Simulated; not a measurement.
# GdBi: parallel and opposed starts

Does GdBi prefer parallel or opposed moments?

Method: PBE with U = 6 eV on Gd f; plane-wave spin-polarised DFT, collinear, PAW, self-consistent single point; PAW set soft_1.

This is a report of a sequence of runs, with most program output left out.

In doubt: couplings from runs with rigid moments are approximate, which bears on exchange couplings and what follows from them.

## (1) Starting point

Symmetry: Fm-3m, No. 225, cubic system. The conventional cell has a = 6.388 Å, b = 6.388 Å, c = 6.388 Å, α = 90.00°, β = 90.00°, γ = 90.00°. Gd has 6 Bi at 3.19 Å nearest. Nearest to Bi lie 6 Gd at 3.19 Å. Farther neighbours are not listed.

## (2) Start 1: ferro +

The first start has every moment pointing the same way.

input.yaml reads:

```yaml
crystal:
  lattice:
    - [0.0, 3.1941487437, 3.1941487437]
    - [3.1941487437, 0.0, 3.1941487437]
    - [3.1941487437, 3.1941487437, 0.0]
  atoms:
    - { symbol: Gd, position: [0.0, 0.0, 0.0], spin: 7.0 }
    - { symbol: Bi, position: [0.5, 0.5, 0.5] }
magnetization:
  spin_polarized: true
kpoints:
  mp_grid: { grid: [8, 8, 8] }
hamiltonian:
  xc: pbe
  hubbard: { sites: [{ species: Gd, l: f, u_eff: 6.0 }] }
  pseudopotentials: { kind: paw, paw: { folder: soft_1 } }
scf:
  occupations: { method: fermi_dirac, width: 0.05 }
  lower_state_search: "off"
checkpoint:
  write: ground.run
  compress: false
  write_wavefunctions: false
  write_every: 100000
output:
  write_density: true
  write_potential: true
  elf: true
  volumetric_format: npy
```

Started as:

```bash
$ dft run input.yaml --threads 4 --pin off --max-ram 8192MiB --backend cpu --events-out ev --progress --plain --runs-dir out
```

Run time: 2.4 s. Hardware: 4 threads of Arm Neoverse V2, shared host; peak memory 0.38 GiB; 8.8 s of CPU time.

Site moment by atom:

```csv
atom,site moment (μB)
Gd1,7.07
Bi2,-0.08
```

The run ends ferromagnetic, with moments up to 7.07 μB.

Spin density in the ac plane of the conventional cell at fractional y = 0.000, with atoms of Gd and Bi within 0.2 Å of it.

Ten even steps from '0' (0 e/Å³) to '9' (14 e/Å³), each cell a mean:
```
720000000000000015
100000000000000001
000000000000000000
000000000000000000
000000000000000000
000000000000000000
000000000000000000
000000002310000000
000000017930000000
000000015720000000
000000001100000000
000000000000000000
000000000000000000
000000000000000000
000000000000000000
000000000000000000
310000000000000002
930000000000000017
```
Columns run along a (6.4 Å), rows up along c (6.4 Å), edges of the conventional cell, whose origin can differ from the input's. Atoms in or near the plane, at fractional coordinates: Gd at (0.00, 0.00), Gd at (0.50, 0.50), Bi at (0.50, 0.00), Bi at (0.00, 0.50).

Valence density in the ac plane of the conventional cell at fractional y = 0.000, with atoms of Gd and Bi within 0.2 Å of it. It is the smooth field of the valence electrons, not physical close to the nuclei.

Ten even steps from '0' (0 e/Å³) to '9' (15 e/Å³), each cell a mean:
```
841000014421000026
210000001210000002
000000000000000000
000000000000000000
000000000000000000
000000000000000000
100000001100000001
320000014520000012
531000028951000024
421000026841000014
210000002210000001
000000000000000000
000000000000000000
000000000000000000
000000000000000000
100000001100000001
520000012320000014
951000024531000028
```
Columns run along a (6.4 Å), rows up along c (6.4 Å), edges of the conventional cell, whose origin can differ from the input's. Atoms in or near the plane, at fractional coordinates: Gd at (0.00, 0.00), Gd at (0.50, 0.50), Bi at (0.50, 0.00), Bi at (0.00, 0.50).

ELF in the ac plane of the conventional cell at fractional y = 0.000, with atoms of Gd and Bi within 0.2 Å of it. It is the smooth field of the valence electrons, not physical close to the nuclei.

Ten even steps from '0' (0.09) to '9' (0.77), each cell a mean:
```
598325520014541696
995126542234641379
641025655455630036
210013565565421011
444321222322112344
556530013320014665
345640158973025544
124541499897226531
013542695289335420
014541696598325520
234641379995126542
455630036641025655
565421011210013565
322112344444321222
320014665556530013
973025544345640158
897226531124541499
289335420013542695
```
Columns run along a (6.4 Å), rows up along c (6.4 Å), edges of the conventional cell, whose origin can differ from the input's. Atoms in or near the plane, at fractional coordinates: Gd at (0.00, 0.00), Gd at (0.50, 0.50), Bi at (0.50, 0.00), Bi at (0.00, 0.50).

## (3) Start 2: antiferro q=(0,1/2,1/2) +−

Wavevectors q are in fractions of the reciprocal vectors of the first cell as typed.

Opposed moments come next; the k mesh has the same density, so that energies compare.

The cell is doubled to 4 atoms to hold this order.

input.yaml, the sections that differ from step 2:

```yaml
crystal:
  lattice:
    - [0.0, 3.1941487437, 3.1941487437]
    - [6.3882974874, 0.0, 6.3882974874]
    - [6.3882974874, 3.1941487437, 3.1941487437]
  atoms:
    - { symbol: Gd, position: [0.0, 0.0, 0.0], spin: 7.0 }
    - { symbol: Gd, position: [0.0, 0.5, 0.0], spin: -7.0 }
    - { symbol: Bi, position: [0.5, 0.0, 0.5] }
    - { symbol: Bi, position: [0.5, 0.5, 0.5] }
kpoints:
  mp_grid: { grid: [8, 4, 8] }
# magnetization, hamiltonian, scf, checkpoint: as in step 2
# output: removed
```

Elapsed: 5.4 s, on 4 threads; peak memory 0.78 GiB.

Site moment by atom:

```csv
atom,site moment (μB)
Gd1,7.10
Gd2,-7.10
Bi3,0.03
Bi4,-0.03
```

The run ends antiferromagnetic, with moments up to 7.10 μB, 3.27 meV an atom below the first run in free energy.

## (4) Start 3: antiferro q=(0,0,1/2) +−

The density is converged from the given moments; the state reached depends on that start.

The cell is doubled to 4 atoms to hold this order.

This run holds the same structure in another cell (b 9.034 → 4.517 Å, c 7.824 → 9.034 Å, α 30.0 → 60.0°, β 54.7 → 60.0°).

input.yaml, the sections that differ from step 3:

```yaml
crystal:
  lattice:
    - [0.0, 3.1941487437, 3.1941487437]
    - [3.1941487437, 0.0, 3.1941487437]
    - [6.3882974874, 6.3882974874, 0.0]
  atoms:
    - { symbol: Gd, position: [0.0, 0.0, 0.0], spin: 7.0 }
    - { symbol: Gd, position: [0.0, 0.0, 0.5], spin: -7.0 }
    - { symbol: Bi, position: [0.5, 0.5, 0.25] }
    - { symbol: Bi, position: [0.5, 0.5, 0.75] }
kpoints:
  mp_grid: { grid: [8, 8, 4] }
# magnetization, hamiltonian, scf, checkpoint: as in step 3
```

Run time: 6 s. Hardware: 4 threads; peak memory 0.71 GiB; 23 s of CPU time.

Site moment by atom:

```csv
atom,site moment (μB)
Gd1,7.12
Gd2,-7.12
Bi3,0.00
Bi4,0.00
```

The run ends antiferromagnetic, with moments up to 7.12 μB, 7.11 meV an atom below the first run in free energy.

## (5) Energies of the orders

Lowest of the starts tried; no proof of the ground state. Ranking, by row:

```csv
typed order,final state,order kept,energy over the lowest (meV an atom),energy (meV a magnetic atom),largest moment (μB),net moment (μB a cell),atoms
"antiferro q=(0,0,1/2) +-",antiferromagnetic,yes,0,0,7.124,0,4
"antiferro q=(0,1/2,1/2) +-",antiferromagnetic,yes,3.843,7.686,7.096,0,4
ferro +,ferromagnetic,yes,7.114,14.23,7.068,7.024,2
```

## (6) Check by the couplings

Couplings from a run on the lowest state (rigid moments), for some of the shells:

```csv
pair,distance (Å),mean J (meV),range within the shell (meV)
Gd–Gd,4.52,-0.239,0.059
Gd–Gd,6.39,-0.700,0
Gd–Gd,7.82,-0.0372,0
Gd–Gd,9.03,0.00581,0
Gd–Gd,10.10,-0.0390,0
```

With E = −Σ J e·e over ordered pairs, summed pair by pair out to 11.06 Å, the orders cost (meV a magnetic atom):

```csv
typed order,self-consistent,from the couplings
"antiferro q=(0,0,1/2) +-",0.0,0.0
"antiferro q=(0,1/2,1/2) +-",7.7,7.1
ferro +,14.2,13.4
```

## (7) What came out

```yaml
lowest_state_found: antiferromagnetic (typed antiferro q=(0,0,1/2) +−)
largest_site_moment_in_that_state: 7.12 μB
net_moment_a_cell_in_that_state: 0 μB
next_state: antiferromagnetic, 7.69 meV a magnetic atom higher
```

What this shows: Of the runs that finished, the antiferromagnetic state from the start «antiferro q=(0,0,1/2) +−» lies lowest, with moments up to 7.12 μB, 7.7 meV a magnetic atom below the next, another antiferromagnetic state. The moments on Gd change by no more than 1 % between the orders, so they keep their size. The couplings rank the orders as the self-consistent runs do; the largest miss is 0.854 meV, on an order at 14.2 meV.

Caveats: Only free energies at a smearing of 0.05 eV are compared; with states at the Fermi level the differences shift at zero width. Only the starts of this study were tried, which is no proof of the ground state: further patterns and wavevectors are not in the ranking. The cell is a computed entry of a database, at its computed volume; whether it is the phase that this substance takes at low temperature was not checked, so the results belong to this structure alone. The program's own search for lower states was off in the run that this rests on. The 4f shell is half filled, so it carries no orbital moment to first order.

[Logs and program files are shortened in this print: banners, set-up blocks, solver, clock and traceback lines can be left out without a mark of their own.]

[Logs are printed without paths, hosts, clocks, repeated set-up lines and the standing remarks that a program may print on its own settings, such as how far it seeks lower states.]

[Hosts, paths, dates, database ids (printed as entryN), source tags and the programs' standing remarks are cut or masked in the printed files.]

[Where a cell is said to come from a database of computed structures, the database is the Materials Project.]
